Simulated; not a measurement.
## Knight shifts in TiC

Aim: the contact shift that conduction electrons give to the nuclei of TiC, and how far it is converged.

Calculated with an electronic-structure code; DFT, PBE, plane-wave PAW, default files (PAW set soft_2), collinear spin, scalar-relativistic.

The database entry behind the starting cell differs from later determinations by our own check (0.1 to 0.3 % short, probably kX units), so it need not match the best structure at ambient conditions.

## Step 1: Starting point

The structure is cubic, space group Fm-3m (No. 225). Conventional cell: a = 4.319 Å, b = 4.319 Å, c = 4.319 Å, α = 90.00°, β = 90.00°, γ = 90.00°. Nearest to Ti lie 6 C at 2.16 Å. Nearest to C lie 6 Ti at 2.16 Å. Farther neighbours are not listed.

As a file:

```cif
data_structure
_symmetry_space_group_name_H-M 'P 1'
_symmetry_Int_Tables_number 1
_cell_length_a 3.0537
_cell_length_b 3.0537
_cell_length_c 3.0537
_cell_angle_alpha 60.000
_cell_angle_beta 60.000
_cell_angle_gamma 60.000
_cell_volume 20.14
loop_
_atom_site_label
_atom_site_type_symbol
_atom_site_fract_x
_atom_site_fract_y
_atom_site_fract_z
_atom_site_occupancy
Ti1 Ti 0.00000 0.00000 0.00000 1
C2 C 0.50000 0.50000 0.50000 1
```

The cell is an entry of the Crystallography Open Database; it need not be the form that is stable at ambient conditions.

## Step 2: The crystal in a Zeeman field

A field acting on the spins alone polarises the electrons at the Fermi level, and through exchange the cores. The spin density that this leaves at a nucleus gives the contact field (2μ₀/3) μB ρ_s, and its ratio to B is the isotropic contact shift K; the spin-dipolar anisotropy is not included. The field, 200 T, is far above laboratory fields so that the moment stands clear of numerical noise; it splits the spins by 23 meV, against a smearing of 100 meV. The net moment comes from states near the Fermi level, so the mesh must be dense.

Input file input.yaml:

```yaml
crystal:
  lattice:
    - [0.0, 2.1593, 2.1593]
    - [2.1593, 0.0, 2.1593]
    - [2.1593, 2.1593, 0.0]
  atoms:
    - { symbol: Ti, position: [0.0, 0.0, 0.0] }
    - { symbol: C, position: [0.5, 0.5, 0.5] }
kpoints:
  mp_grid: { grid: [21, 21, 21] }
scf:
  lower_state_search: "off"
  occupations: { method: fermi_dirac, width: 0.1 }
  convergence: { dr2_threshold: 1.0e-10 }
hamiltonian:
  xc: pbe
output:
  efg: { contact_densities: true, quadrupole_moments_barn: { Ti: 0.302 } }
  forces: true
  dos: { de: 0.02 }
  write_density: true
  write_potential: true
  elf: true
  volumetric_format: npy
magnetization:
  spin_polarized: true
  magnetic_field: 200
```

The run is started by

```console
dft run input.yaml --threads 2 --pin off --max-ram 4096MiB --backend cpu --events-out ev --progress --plain --runs-dir out
```

Numbers of over 12 decimals in the logs are rounded to 6 here.

What it wrote:

```text
[a pick of lines, long numbers rounded; other set-up, energy and force rows are left out]
Functional definition: PBE
Basis set: ecut = 420 eV, 411 PW (Γ), exchange–correlation on 48×48×48 points (8 copies of the dense FFT grid, shifted against one another)
Symmetry: 48 space group operations
k-points: 286 of 9261
SCF iter   1: F=—  HF=-2753.302743 eV  |F-HF|=—  |Δ(HF+E_count)|=         —  Δρ=7.13e-2 (↑7.13e-2 ↓7.13e-2)  dr2=5.38e0  dr2_m=8.16e-7  M=0.002 μB ∫|m|=0.002 μB  β_m=1.00  ethr=3.10e-3  ⟨swp⟩=4.3  Hψ=35526  notcnv=0
preconditioner: auto → none  [metal: Δε(μ)=0.007 eV  Ē_g=9.737 eV  σ=0.100 eV  W_gap=0.02  n_scr=8 (ndim 8)  ℏωp=23.4 eV  f_vac=0.000  D(μ)=0.17/eV (n_scr^D=0)  sad-step TF]
SCF iter   2: F=—  HF=-2751.741948 eV  |F-HF|=—  |Δ(HF+E_count)|=    1.56e0  Δρ=3.26e-2 (↑3.26e-2 ↓3.25e-2)  dr2=4.68e-1  dr2_m=1.09e-1  M=0.715 μB ∫|m|=0.715 μB  ethr=3.10e-3  ⟨swp⟩=2.9  Hψ=18361  notcnv=0  defer=225
SCF iter   3: F=—  HF=-2752.349054 eV  |F-HF|=—  |Δ(HF+E_count)|=         —  Δρ=3.88e-2 (↑3.88e-2 ↓3.45e-2)  dr2=8.53e-1  dr2_m=9.48e-2  M=0.052 μB ∫|m|=0.066 μB  β_m=0.30  ethr=2.92e-3  ⟨swp⟩=1.0  Hψ=7259  notcnv=0  defer=225
SCF iter   4: F=—  HF=-2752.258517 eV  |F-HF|=—  |Δ(HF+E_count)|=   9.05e-2  Δρ=2.48e-2 (↑2.18e-2 ↓2.48e-2)  dr2=1.48e-1  dr2_m=4.70e-2  M=0.049 μB ∫|m|=0.057 μB  β_m=0.30  ethr=2.92e-3  ⟨swp⟩=2.0  Hψ=12054  notcnv=0  defer=225
SCF iter   5: F=—  HF=-2752.253268 eV  |F-HF|=—  |Δ(HF+E_count)|=   5.25e-3  Δρ=1.46e-2 (↑1.46e-2 ↓1.43e-2)  dr2=2.52e-2  dr2_m=2.50e-2  M=0.035 μB ∫|m|=0.043 μB  β_m=0.30  ethr=9.27e-4  ⟨swp⟩=2.5  Hψ=13450  notcnv=0  defer=38
SCF iter   6: F=—  HF=-2752.275579 eV  |F-HF|=—  |Δ(HF+E_count)|=         —  Δρ=1.46e-3 (↑1.36e-3 ↓1.46e-3)  dr2=1.15e-3  dr2_m=2.47e-6  M=0.003 μB ∫|m|=0.003 μB  β_m=1.00  ethr=1.58e-4  ⟨swp⟩=4.3  Hψ=31055  notcnv=0
SCF iter   7: F=—  HF=-2752.275396 eV  |F-HF|=—  |Δ(HF+E_count)|=   1.83e-4  Δρ=7.43e-4 (↑7.43e-4 ↓7.42e-4)  dr2=1.92e-4  dr2_m=6.79e-8  M=0.004 μB ∫|m|=0.004 μB  β_m=0.30  ethr=7.21e-6  ⟨swp⟩=1.0  Hψ=12012  notcnv=0
SCF iter   8: F=—  HF=-2752.275376 eV  |F-HF|=—  |Δ(HF+E_count)|=   1.92e-5  Δρ=4.84e-4 (↑4.68e-4 ↓4.84e-4)  dr2=7.83e-5  dr2_m=4.28e-8  M=0.004 μB ∫|m|=0.004 μB  β_m=0.30  ethr=1.20e-6  ⟨swp⟩=2.5  Hψ=12268  notcnv=0
SCF iter   9: F=—  HF=-2752.275378 eV  |F-HF|=—  |Δ(HF+E_count)|=   1.60e-6  Δρ=3.03e-4 (↑2.99e-4 ↓3.03e-4)  dr2=2.32e-5  dr2_m=2.69e-8  M=0.004 μB ∫|m|=0.004 μB  β_m=0.43  ethr=4.90e-7  ⟨swp⟩=1.3  Hψ=7822  notcnv=0
SCF iter  10: F=—  HF=-2752.275394 eV  |F-HF|=—  |Δ(HF+E_count)|=   1.61e-5  Δρ=2.15e-4 (↑2.04e-4 ↓2.15e-4)  dr2=3.06e-5  dr2_m=1.03e-8  M=0.004 μB ∫|m|=0.004 μB  β_m=0.38  ethr=1.45e-7  ⟨swp⟩=2.0  Hψ=11786  notcnv=0
SCF iter  11: F=—  HF=-2752.275393 eV  |F-HF|=—  |Δ(HF+E_count)|=   9.38e-7  Δρ=4.27e-5 (↑4.27e-5 ↓4.07e-5)  dr2=7.65e-7  dr2_m=3.52e-9  M=0.004 μB ∫|m|=0.004 μB  β_m=0.51  ethr=1.45e-7  ⟨swp⟩=1.9  Hψ=8761  notcnv=0
SCF iter  12: F=—  HF=-2752.275392 eV  |F-HF|=—  |Δ(HF+E_count)|=   7.10e-7  Δρ=4.47e-6 (↑4.47e-6 ↓3.92e-6)  dr2=4.63e-9  dr2_m=8.59e-10  M=0.004 μB ∫|m|=0.004 μB  β_m=0.68  ethr=4.78e-9  ⟨swp⟩=2.0  Hψ=9722  notcnv=0
SCF iter  13: F=—  HF=-2752.275393 eV  |F-HF|=—  |Δ(HF+E_count)|=   3.34e-9  Δρ=1.50e-6 (↑1.50e-6 ↓1.48e-6)  dr2=1.93e-10  dr2_m=2.99e-10  M=0.004 μB ∫|m|=0.004 μB  β_m=0.84  ethr=2.89e-11  ⟨swp⟩=2.3  Hψ=11736  notcnv=0
SCF iter  14: F=-2752.275393 eV  HF=-2752.275393 eV  |F-HF|=2.68e-11  |Δ(HF+E_count)|=  4.64e-10  Δρ=4.72e-7 (↑4.65e-7 ↓4.72e-7)  dr2=6.56e-13  dr2_m=4.03e-11  M=0.004 μB ∫|m|=0.004 μB  β_m=0.92  ethr=1.00e-12  ⟨swp⟩=5.1  Hψ=26057  notcnv=0
SCF iter  15: F=-2752.275393 eV  HF=-2752.275393 eV  |F-HF|=4.55e-13  |Δ(HF+E_count)|=  4.91e-11  Δρ=3.53e-8 (↑3.53e-8 ↓3.22e-8)  dr2=2.79e-13  dr2_m=7.18e-14  M=0.004 μB ∫|m|=0.004 μB  β_m=0.94  ethr=1.00e-12  ⟨swp⟩=3.3  Hψ=26873  notcnv=0
SCF iter  16: F=-2752.275393 eV  HF=-2752.275393 eV  |F-HF|=4.55e-13  |Δ(HF+E_count)|=  1.36e-12  Δρ=3.54e-9 (↑3.54e-9 ↓2.44e-9)  dr2=7.00e-15  dr2_m=3.79e-16  M=0.004 μB ∫|m|=0.004 μB  ethr=1.00e-12  ⟨swp⟩=2.7  Hψ=22577  notcnv=0
SCF converged after 16 iterations
Magnetization: 0.0037 μB (8.0019 up, 7.9981 down)
Absolute magnetization: 0.0037 μB (∫|ρ↑−ρ↓|, with the PAW one-centre terms)
Per-site moments (μB) at R_I (Å): [(0.000927055, 0.89071125), (0.00166182, 0.89071125)]
Free energy (F): -2752.275393 eV
Fermi energy:    14.846659 eV
--- Forces (eV/Å), atoms counted from 1 ---
--- PAW observables at the nuclei: V_zz in 10²¹ V/m², potentials from the cell's mean, atoms counted from 1 ---
  atom   1  Ti V_zz =    -0.000000   η = 0.0000   by run symmetry: forbidden   C_q = -0.0000 MHz
            electrostatic potential = -2533.235120 V   contact ρ = 56786.498608 e/Å³   contact ρ_s (e/Å³): all electrons -0.001375, valence +0.000689
  atom   2  C  V_zz =    -0.000000   η = 0.0000   by run symmetry: forbidden
            electrostatic potential = -422.425914 V   contact ρ = 869.928985 e/Å³   contact ρ_s (e/Å³): all electrons +0.000499, valence +0.001850
--- Band table (eV; the first three rows and the last of 572) ---
  k-point 0 ↑: bands = ["-41.6850", "-17.7149", "-17.7149", "-17.7149", "2.3919", "15.5368", "15.5368", "15.5368", "16.5187", "16.5187", "16.5187", "16.5792", "16.5792"]
  k-point 1 ↑: bands = ["-41.6833", "-17.7268", "-17.7160", "-17.7160", "2.4441", "15.2528", "15.4430", "15.4430", "15.9519", "15.9519", "16.6829", "17.3165", "17.3165"]
  k-point 2 ↑: bands = ["-41.6784", "-17.7614", "-17.7192", "-17.7192", "2.5989", "14.6489", "14.9346", "14.9346", "15.8750", "15.8750", "16.9500", "18.1268", "18.1268"]
  k-point 285 ↓: bands = ["-41.5593", "-18.0173", "-17.9929", "-17.8692", "5.3156", "11.5705", "11.7483", "12.2016", "17.5515", "17.7837", "18.4573", "20.0060", "20.2520"]
```

Run time: 19 s. Hardware: 2 threads of Arm Neoverse N1, shared host; peak memory 0.43 GiB; 36 s of CPU time.

The moment is 0.00371 μB a cell, a spin susceptibility of 5.19 × 10⁻⁶ emu per mole of atoms. With 7.769 T for 1 e/Å³:

| site | nucleus | contact shift (ppm) | from valence states | rest (mostly cores) |
| --- | --- | --- | --- | --- |
| Ti | 47Ti | -53 | 27 | -80 |
| C | 13C | 19 | 72 | -52 |

The split depends on the files: semicore shells that they treat as valence count in the first part.

## Step 3: Is the response linear?

The shift is a ratio that holds only while the moment grows in step with the field, so the field is doubled.

input.yaml: that of step 2 with these lines changed.

```diff
@@ -19,9 +19,4 @@
   forces: true
-  dos: { de: 0.02 }
-  write_density: true
-  write_potential: true
-  elf: true
-  volumetric_format: npy
 magnetization:
   spin_polarized: true
-  magnetic_field: 200
+  magnetic_field: 400
```

What it wrote:

```text
[a pick of lines, long numbers rounded; other set-up, energy and force rows are left out]
[...]
Basis set: ecut = 420 eV, 411 PW (Γ), exchange–correlation on 48×48×48 points (8 copies of the dense FFT grid, shifted against one another)
[... 1 set-up line as in the run before ...]
k-points: 286 of 9261
[...]
SCF converged after 16 iterations
Magnetization: 0.0074 μB (8.0037 up, 7.9963 down)
Absolute magnetization: 0.0074 μB (∫|ρ↑−ρ↓|, with the PAW one-centre terms)
Per-site moments (μB) at R_I (Å): [(0.00185639, 0.89071125), (0.00332503, 0.89071125)]
Free energy (F): -2752.275457 eV
Fermi energy:    14.846644 eV
--- Forces (eV/Å), atoms counted from 1 ---
[...]
atom   1  Ti V_zz =    +0.000000   η = 0.0000   by run symmetry: forbidden   C_q = +0.0000 MHz
[...]
atom   2  C  V_zz =    +0.000000   η = 0.0000   by run symmetry: forbidden
[...]
```

It took 16 s on 2 threads; peak memory 0.43 GiB; 31 s of CPU time.

The moment goes from 0.00371 to 0.00743 μB, a factor of 2.00, and the shift of Ti from -53 to -53 ppm. The response is linear on all sites, to 3 % of the larger of shift and valence part or 3 ppm; the largest move is -0 ppm, on Ti.

## Step 4: How settled the numbers are

Each row names what differs in the settings from the first run, the PAW files staying the same unless named (PBE, default files (PAW set soft_2), mesh 21×21×21, fermi dirac smearing of 0.1 eV, cutoff 420 eV, 200 T). Shifts in ppm; times on 2 threads of Arm Neoverse N1, shared host.

| run | time | χ_s (10⁻⁶ emu/mol) | Ti | C |
| --- | --- | --- | --- | --- |
| first run | 19 s | 5.19 | -53 | 19 |
| volume × 1.040 | 16 s | 5.37 | -58 | 19 |
| fermi dirac 0.05 eV | 15 s | 4.31 | -39 | 19 |
| 1000 T | 16 s | 5.22 | -54 | 19 |
| mesh 22×22×22, volume × 0.960 | 17 s | 5.09 | -51 | 20 |
| mesh 15×15×15 | 8 s | 5.65 | -51 | 23 |

## Step 5: What came out

* 47Ti contact shift: -53 ppm
* 13C contact shift: 19 ppm
* spin susceptibility: 5.19 × 10⁻⁶ emu per mole of atoms

The spin part of the Knight shift is -53 ppm on Ti and 19 ppm on C in the first run. For its size, with shifts under 60 ppm counted as 60, Ti moves most with the settings. No row of the table has a finer mesh on this cell, so the value may still hold a sampling error; the coarser mesh 15×15×15 differs by +2 ppm on Ti. Narrowing the smearing to 0.05 eV on the same mesh changes the shift of Ti by +15 ppm; a narrower smearing also needs a finer mesh, so this mixes a real change with noise. Over the rows of this table on the first cell the shift spans -54 to -39 ppm on Ti and 19 to 23 ppm on C. On Ti the cores give a negative part that outweighs the valence part, as is usual where d states carry the induced moment. 1 further run of this session (failed, refused or on trial settings) is not shown. The orbital shift is left out; on d- and f-block metals such as Ti it can be large.

[Logs are printed without paths, hosts, clocks, repeated set-up lines and the standing remarks that a program may print on its own settings, such as how far it seeks lower states.]

[Hosts, paths, dates, database ids (printed as entryN), source tags and the programs' standing remarks are cut or masked in the printed files.]
